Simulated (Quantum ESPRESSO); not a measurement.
# Grüneisen parameters and expansion of MgS (Fm-3m), part 2 of 8

Wanted: mode Grüneisen parameters of MgS and a free-energy fit over volumes.

What experiment has found for this phase:
- heat capacity C_P per formula unit 45.6 J/mol/K near room temperature (given in “High-Throughput Prediction of Finite-Temperature Properties using the Quasi-Harmonic Approximation”, 2016, arXiv:1603.06924)

Quantum ESPRESSO 7.5; DFT PBEsol, scalar-relativistic, plane waves, GBRV ultrasoft pseudopotentials.

So far. Step 2 (Probe on a coarse mesh): The start is under -1.0 GPa at this level and looks like an insulator or semiconductor on this mesh.

## Step 3: Relaxation

Phonons are second derivatives about a minimum, so cell and atoms are relaxed first, inside the symmetry of the start.

Contents of relax.in:

```
&control
   calculation = 'vc-relax'
   prefix = 'x'
   outdir = './tmp'
   pseudo_dir = './pseudo'
   tprnfor = .true.
   tstress = .true.
   forc_conv_thr = 2.0d-05
   etot_conv_thr = 1.0d-07
   nstep = 40
/
&system
   ibrav = 0
   nat = 2
   ntyp = 2
   ecutwfc = 45.0
   ecutrho = 270.0
   occupations = 'fixed'
   nbnd = 10
/
&electrons
   conv_thr = 1.0d-11
   mixing_beta = 0.7
   electron_maxstep = 100
/
&ions
/
&cell
   press_conv_thr = 0.1
/
ATOMIC_SPECIES
 Mg     24.3050  Mg.upf
 S      32.0600  S.upf
CELL_PARAMETERS angstrom
     0.000000000    2.601650000    2.601650000
     2.601650000    0.000000000    2.601650000
     2.601650000    2.601650000    0.000000000
ATOMIC_POSITIONS crystal
 Mg     0.000000000   0.000000000   0.000000000
 S      0.500000000   0.500000000   0.500000000
K_POINTS automatic
 8 8 8 0 0 0
```

Started as:

```
$ OMP_NUM_THREADS=1 mpirun -n 8 pw.x -nk 8 -in relax.in > relax.out
```

The program printed:

```text
[banner, memory and clock lines left out]
Program PWSCF v.7.5

     Message from routine setup:
     using ibrav=0 with symmetry is DISCOURAGED, use correct ibrav instead

     G-vector sticks info

     bravais-lattice index     =            0
     lattice parameter (alat)  =       6.9528  a.u.
     unit-cell volume          =     237.6694 (a.u.)^3
     number of atoms/cell      =            2
     number of atomic types    =            2
     number of electrons       =        16.00
     number of Kohn-Sham states=           10
     kinetic-energy cutoff     =      45.0000  Ry
     charge density cutoff     =     270.0000  Ry
     scf convergence threshold =      1.0E-11
     mixing beta               =       0.7000
     number of iterations used =            8  plain     mixing
     energy convergence thresh.=      1.0E-07
     force convergence thresh. =      2.0E-05
     press convergence thresh. =      1.0E-01
     Exchange-correlation= SLA  PW   PSX  PSC
                           (   1   4  10   8   0   0   0)
     nstep                     =           40

     celldm(1)=   6.952848  celldm(2)=   0.000000  celldm(3)=   0.000000
     celldm(4)=   0.000000  celldm(5)=   0.000000  celldm(6)=   0.000000

     crystal axes: (cart. coord. in units of alat)
               a(1) = (   0.000000   0.707107   0.707107 )
               a(2) = (   0.707107   0.000000   0.707107 )
               a(3) = (   0.707107   0.707107   0.000000 )

     reciprocal axes: (cart. coord. in units 2 pi/alat)
               b(1) = ( -0.707107  0.707107  0.707107 )
               b(2) = (  0.707107 -0.707107  0.707107 )
               b(3) = (  0.707107  0.707107 -0.707107 )

     PseudoPot. # 1 for Mg read from file:
     ./pseudo/Mg.upf
     Pseudo is Ultrasoft, Zval = 10.0
     Using radial grid of  821 points,  7 beta functions with:
                l(1) =   0
                l(2) =   0
                l(3) =   0
                l(4) =   1
                l(5) =   1
                l(6) =   2
                l(7) =   2
     Q(r) pseudized with  8 coefficients,  rinner =    1.200   1.200   1.200
                                                       1.200   1.200

     PseudoPot. # 2 for S  read from file:
     ./pseudo/S.upf
     Pseudo is Ultrasoft + core correction, Zval =  6.0
     Using radial grid of  907 points,  6 beta functions with:
                l(1) =   0
                l(2) =   0
                l(3) =   1
                l(4) =   1
                l(5) =   2
                l(6) =   2
     Q(r) pseudized with  8 coefficients,  rinner =    1.300   1.300   1.300
                                                       1.300   1.300

     atomic species   valence    mass     pseudopotential
     Mg               10.00    24.30500     Mg( 1.00)
     S                 6.00    32.06000     S ( 1.00)

     48 Sym. Ops., with inversion, found

   Cartesian axes

     site n.     atom                  positions (alat units)
         1        Mg     tau(   1) = (   0.0000000   0.0000000   0.0000000  )
         2        S      tau(   2) = (   0.7071068   0.7071068   0.7071068  )

     number of k points=    29
                       cart. coord. in units 2pi/alat
        k(    1) = (   0.0000000   0.0000000   0.0000000), wk =   0.0039062
        k(    2) = (   0.0883883   0.0883883  -0.0883883), wk =   0.0312500
        k(    3) = (   0.1767767   0.1767767  -0.1767767), wk =   0.0312500
        k(    4) = (   0.2651650   0.2651650  -0.2651650), wk =   0.0312500
        k(    5) = (  -0.3535534  -0.3535534   0.3535534), wk =   0.0156250
        k(    6) = (   0.1767767   0.0000000   0.0000000), wk =   0.0234375
        k(    7) = (   0.2651650   0.0883883  -0.0883883), wk =   0.0937500
        k(    8) = (   0.3535534   0.1767767  -0.1767767), wk =   0.0937500
        k(    9) = (  -0.2651650  -0.4419417   0.4419417), wk =   0.0937500
        k(   10) = (  -0.1767767  -0.3535534   0.3535534), wk =   0.0937500
        k(   11) = (  -0.0883883  -0.2651650   0.2651650), wk =   0.0937500
        k(   12) = (   0.0000000  -0.1767767   0.1767767), wk =   0.0468750
        k(   13) = (   0.3535534   0.0000000   0.0000000), wk =   0.0234375
        k(   14) = (   0.4419417   0.0883883  -0.0883883), wk =   0.0937500
        k(   15) = (  -0.1767767  -0.5303301   0.5303301), wk =   0.0937500
        k(   16) = (  -0.0883883  -0.4419417   0.4419417), wk =   0.0937500
[...]
Dense  grid:    17933 G-vectors     FFT dimensions: (  40,  40,  40)

     Smooth grid:     9721 G-vectors     FFT dimensions: (  30,  30,  30)

     Initial potential from superposition of free atoms

     starting charge      15.6997, renormalised to      16.0000
     Starting wfcs are    9 randomized atomic wfcs +    1 random wfcs

     per-process dynamical memory:    30.8 Mb

     Self-consistent Calculation

     iteration #  1     ecut=    45.00 Ry     beta= 0.70
     Davidson diagonalization with overlap
     ethr =  1.00E-02,  avg # of iterations =  5.2

     Threshold (ethr) on eigenvalues was too large:
     Diagonalizing with lowered threshold

     Davidson diagonalization with overlap
     ethr =  9.91E-04,  avg # of iterations =  1.5

     total energy              =    -149.30076057 Ry
     estimated scf accuracy    <       0.15625973 Ry

     iteration #  2     ecut=    45.00 Ry     beta= 0.70
     Davidson diagonalization with overlap
     ethr =  9.77E-04,  avg # of iterations =  2.3

     total energy              =    -149.34210346 Ry
     estimated scf accuracy    <       0.02297453 Ry

     iteration #  3     ecut=    45.00 Ry     beta= 0.70
     Davidson diagonalization with overlap
     ethr =  1.44E-04,  avg # of iterations =  2.4

     total energy              =    -149.34605554 Ry
     estimated scf accuracy    <       0.00045840 Ry

     iteration #  4     ecut=    45.00 Ry     beta= 0.70
     Davidson diagonalization with overlap
     ethr =  2.86E-06,  avg # of iterations =  5.5

     total energy              =    -149.34611279 Ry
     estimated scf accuracy    <       0.00002938 Ry

     iteration #  5     ecut=    45.00 Ry     beta= 0.70
     Davidson diagonalization with overlap
     ethr =  1.84E-07,  avg # of iterations =  2.1

     total energy              =    -149.34611981 Ry
     estimated scf accuracy    <       0.00000015 Ry

     iteration #  6     ecut=    45.00 Ry     beta= 0.70
     Davidson diagonalization with overlap
     ethr =  9.56E-10,  avg # of iterations =  5.6

     total energy              =    -149.34612023 Ry
     estimated scf accuracy    <       0.00000010 Ry

[...]
l(3) =   1
                l(4) =   1
                l(5) =   2
                l(6) =   2
     Q(r) pseudized with  8 coefficients,  rinner =    1.300   1.300   1.300
[...]
atomic species   valence    mass     pseudopotential
     Mg               10.00    24.30500     Mg( 1.00)
     S                 6.00    32.06000     S ( 1.00)

     48 Sym. Ops., with inversion, found

   Cartesian axes

     site n.     atom                  positions (alat units)
         1        Mg     tau(   1) = (  -0.0000000   0.0000000   0.0000000  )
         2        S      tau(   2) = (   0.7038468   0.7038468   0.7038468  )

     number of k points=    29
                       cart. coord. in units 2pi/alat
[...]
k(   22) = (   0.3551909   0.1775955  -0.0000000), wk =   0.0937500
        k(   23) = (  -0.2663932  -0.4439887   0.6215842), wk =   0.1875000
        k(   24) = (  -0.1775955  -0.3551909   0.5327864), wk =   0.0937500
        k(   25) = (  -0.1775955  -0.5327864   0.7103819), wk =   0.0937500
        k(   26) = (  -0.0887977  -0.4439887   0.6215842), wk =   0.1875000
        k(   27) = (   0.0000000  -0.3551909   0.5327864), wk =   0.0937500
        k(   28) = (  -0.7103819   0.1775955  -0.0000000), wk =   0.0468750
        k(   29) = (  -0.7103819   0.3551909  -0.0000000), wk =   0.0234375

     Dense  grid:    17477 G-vectors     FFT dimensions: (  40,  40,  40)

     Smooth grid:     9577 G-vectors     FFT dimensions: (  30,  30,  30)

     Initial potential from superposition of free atoms

     starting charge      15.6997, renormalised to      16.0000
     Starting wfcs are    9 randomized atomic wfcs +    1 random wfcs

     per-process dynamical memory:    34.8 Mb

     Self-consistent Calculation

[...]
c_bands:  1 eigenvalues not converged
[...]
total energy              =    -149.34254607 Ry
[...]
iteration #  3     ecut=    45.00 Ry     beta= 0.70
     Davidson diagonalization with overlap
     ethr =  1.34E-04,  avg # of iterations =  2.0

     total energy              =    -149.34618638 Ry
     estimated scf accuracy    <       0.00046259 Ry

     iteration #  4     ecut=    45.00 Ry     beta= 0.70
     Davidson diagonalization with overlap
     ethr =  2.89E-06,  avg # of iterations =  3.6

     total energy              =    -149.34622008 Ry
     estimated scf accuracy    <       0.00001303 Ry

     iteration #  5     ecut=    45.00 Ry     beta= 0.70
     Davidson diagonalization with overlap
     ethr =  8.14E-08,  avg # of iterations =  3.3

     total energy              =    -149.34622495 Ry
     estimated scf accuracy    <       0.00000021 Ry

     iteration #  6     ecut=    45.00 Ry     beta= 0.70
     Davidson diagonalization with overlap
     ethr =  1.34E-09,  avg # of iterations =  3.8

     total energy              =    -149.34622503 Ry
     estimated scf accuracy    <          8.4E-09 Ry

     iteration #  7     ecut=    45.00 Ry     beta= 0.70
     Davidson diagonalization with overlap
     ethr =  5.26E-11,  avg # of iterations =  2.9

     total energy              =    -149.34622504 Ry
     estimated scf accuracy    <          9.4E-11 Ry

     iteration #  8     ecut=    45.00 Ry     beta= 0.70
     Davidson diagonalization with overlap
     ethr =  5.88E-13,  avg # of iterations =  4.8

     total energy              =    -149.34622504 Ry
     estimated scf accuracy    <          8.0E-12 Ry

     iteration #  9     ecut=    45.00 Ry     beta= 0.70
     Davidson diagonalization with overlap
     ethr =  1.00E-13,  avg # of iterations =  2.6

     total energy              =    -149.34622504 Ry
     estimated scf accuracy    <          1.2E-13 Ry

     iteration # 10     ecut=    45.00 Ry     beta= 0.70
     Davidson diagonalization with overlap
     ethr =  1.00E-13,  avg # of iterations =  1.0

     End of self-consistent calculation

          k = 0.0000 0.0000 0.0000 (  1243 PWs)   bands (ev):

[...]
k = 0.0888 0.0888-0.0888 (  1209 PWs)   bands (ev):

[...]
k = 0.1776 0.1776-0.1776 (  1203 PWs)   bands (ev):

[...]
k = 0.2664 0.2664-0.2664 (  1191 PWs)   bands (ev):

[...]
k = 0.1776-0.0000 0.0000 (  1211 PWs)   bands (ev):

[...]
k = 0.2664 0.0888-0.0888 (  1204 PWs)   bands (ev):

[...]
k = 0.3552 0.1776-0.1776 (  1193 PWs)   bands (ev):

[...]
k =-0.0888-0.2664 0.2664 (  1194 PWs)   bands (ev):

[...]
k = 0.0000-0.1776 0.1776 (  1217 PWs)   bands (ev):

[...]
k = 0.3552-0.0000 0.0000 (  1198 PWs)   bands (ev):

[...]
k = 0.4440 0.0888-0.0888 (  1202 PWs)   bands (ev):

[...]
k =-0.1776-0.5328 0.5328 (  1197 PWs)   bands (ev):

[...]
k =-0.0888-0.4440 0.4440 (  1185 PWs)   bands (ev):

[...]
k = 0.0000-0.3552 0.3552 (  1195 PWs)   bands (ev):

[...]
k = 0.5328-0.0000 0.0000 (  1202 PWs)   bands (ev):

[...]
k =-0.0888-0.6216 0.6216 (  1191 PWs)   bands (ev):

[...]
k = 0.0000-0.5328 0.5328 (  1202 PWs)   bands (ev):

[...]
k =-0.7104 0.0000-0.0000 (  1186 PWs)   bands (ev):

[...]
k = 0.3552 0.1776-0.0000 (  1196 PWs)   bands (ev):

   -67.9949 -34.9562 -34.9539 -34.9530  -5.5047   3.1904   4.8297   5.6371
    12.1195  12.6764

          k =-0.2664-0.4440 0.6216 (  1191 PWs)   bands (ev):

   -67.9948 -34.9576 -34.9546 -34.9534  -5.0633   2.3216   4.2742   5.3134
    11.9120  12.6327

          k =-0.1776-0.3552 0.5328 (  1198 PWs)   bands (ev):

   -67.9947 -34.9582 -34.9548 -34.9537  -4.8509   1.9134   4.1265   5.1479
    11.8647  12.3446

          k =-0.1776-0.5328 0.7104 (  1191 PWs)   bands (ev):

   -67.9947 -34.9576 -34.9549 -34.9542  -4.9192   2.4772   4.2291   4.6973
    10.6552  11.9325

          k =-0.0888-0.4440 0.6216 (  1193 PWs)   bands (ev):

   -67.9947 -34.9575 -34.9559 -34.9544  -4.7010   2.4576   3.4174   4.5359
    11.0033  13.1292

          k = 0.0000-0.3552 0.5328 (  1189 PWs)   bands (ev):

   -67.9947 -34.9572 -34.9562 -34.9540  -4.7686   2.5281   3.2458   4.8386
    11.5434  13.4774

          k =-0.7104 0.1776-0.0000 (  1192 PWs)   bands (ev):

   -67.9947 -34.9579 -34.9553 -34.9548  -4.6478   2.2751   4.0119   4.2225
    10.1096  11.6623

          k =-0.7104 0.3552-0.0000 (  1176 PWs)   bands (ev):

   -67.9946 -34.9566 -34.9566 -34.9548  -4.6226   3.0048   3.0048   3.9108
    11.5956  14.1752

     highest occupied, lowest unoccupied level (ev):     6.3396    9.0734

!    total energy              =    -149.34622504 Ry
     estimated scf accuracy    <          1.3E-14 Ry

     The total energy is the sum of the following terms:
     one-electron contribution =     -98.04267226 Ry
     hartree contribution      =      50.88535164 Ry
     xc contribution           =     -25.12011326 Ry
     ewald contribution        =     -77.06879116 Ry

     convergence has been achieved in  10 iterations

     Forces acting on atoms (cartesian axes, Ry/au):

     atom    1 type  1   force =    -0.00000000    0.00000000   -0.00000000
     atom    2 type  2   force =     0.00000000   -0.00000000    0.00000000

     Total force =     0.000000     Total SCF correction =     0.000000

     Computing stress (Cartesian axis) and pressure

          total   stress  (Ry/bohr**3)                   (kbar)     P=        0.03
   0.00000018  -0.00000000  -0.00000000            0.03       -0.00       -0.00
  -0.00000000   0.00000018  -0.00000000           -0.00        0.03       -0.00
  -0.00000000  -0.00000000   0.00000018           -0.00       -0.00        0.03

     XML data file, charge density, pseudopotentials, collected wavefunctions
```

The job ended after 8.2 s (8 MPI ranks of Arm Neoverse V2, shared host; 64 s of CPU time).

Step by step:

```tsv
step	energy less that of the first step (eV)	largest force (eV/Å)	volume (Å³)
1	0.0000	0.0000	35.22
2	-0.0010	0.0000	35.03
3	-0.0016	0.0000	34.75
4	-0.0016	0.0000	34.73
5	-0.0016	0.0000	34.73
6	-0.0014	0.0000	34.73
```

```tsv
conventional cell, symmetrised	before	after	change
a (Å)	5.203	5.179	-0.5 %
b (Å)	5.203	5.179	-0.5 %
c (Å)	5.203	5.179	-0.5 %
volume (Å³/atom)	17.61	17.37	-1.4 %
```

The relaxed structure:

```
Mg S
1.0
     0.00000    2.58966    2.58966
     2.58966    0.00000    2.58966
     2.58966    2.58966    0.00000
Mg S
1 1
Direct
  0.00000 0.00000 0.00000
  0.50000 0.50000 0.50000
```

This step gave:

| Item | Value |
| --- | --- |
| volume per atom | 17.37 Å³ |
| pressure | 0.003000 GPa |
| gap on the k-mesh | 2.734 eV |

After the last step pw.x solved the final cell once more on a basis chosen for it, which moves the energy without moving the atoms.

[end of part 2 of 8]

[Logs are printed without paths, hosts, clocks, repeated set-up lines and the standing remarks that a program may print on its own settings, such as how far it seeks lower states.]

[Hosts, paths, dates, database ids (printed as entryN), source tags and the programs' standing remarks are cut or masked in the printed files.]

[A step with changed settings may run another functional than the one named; its input shows which.]

[Of the runs on displaced cells, only some may be shown.]
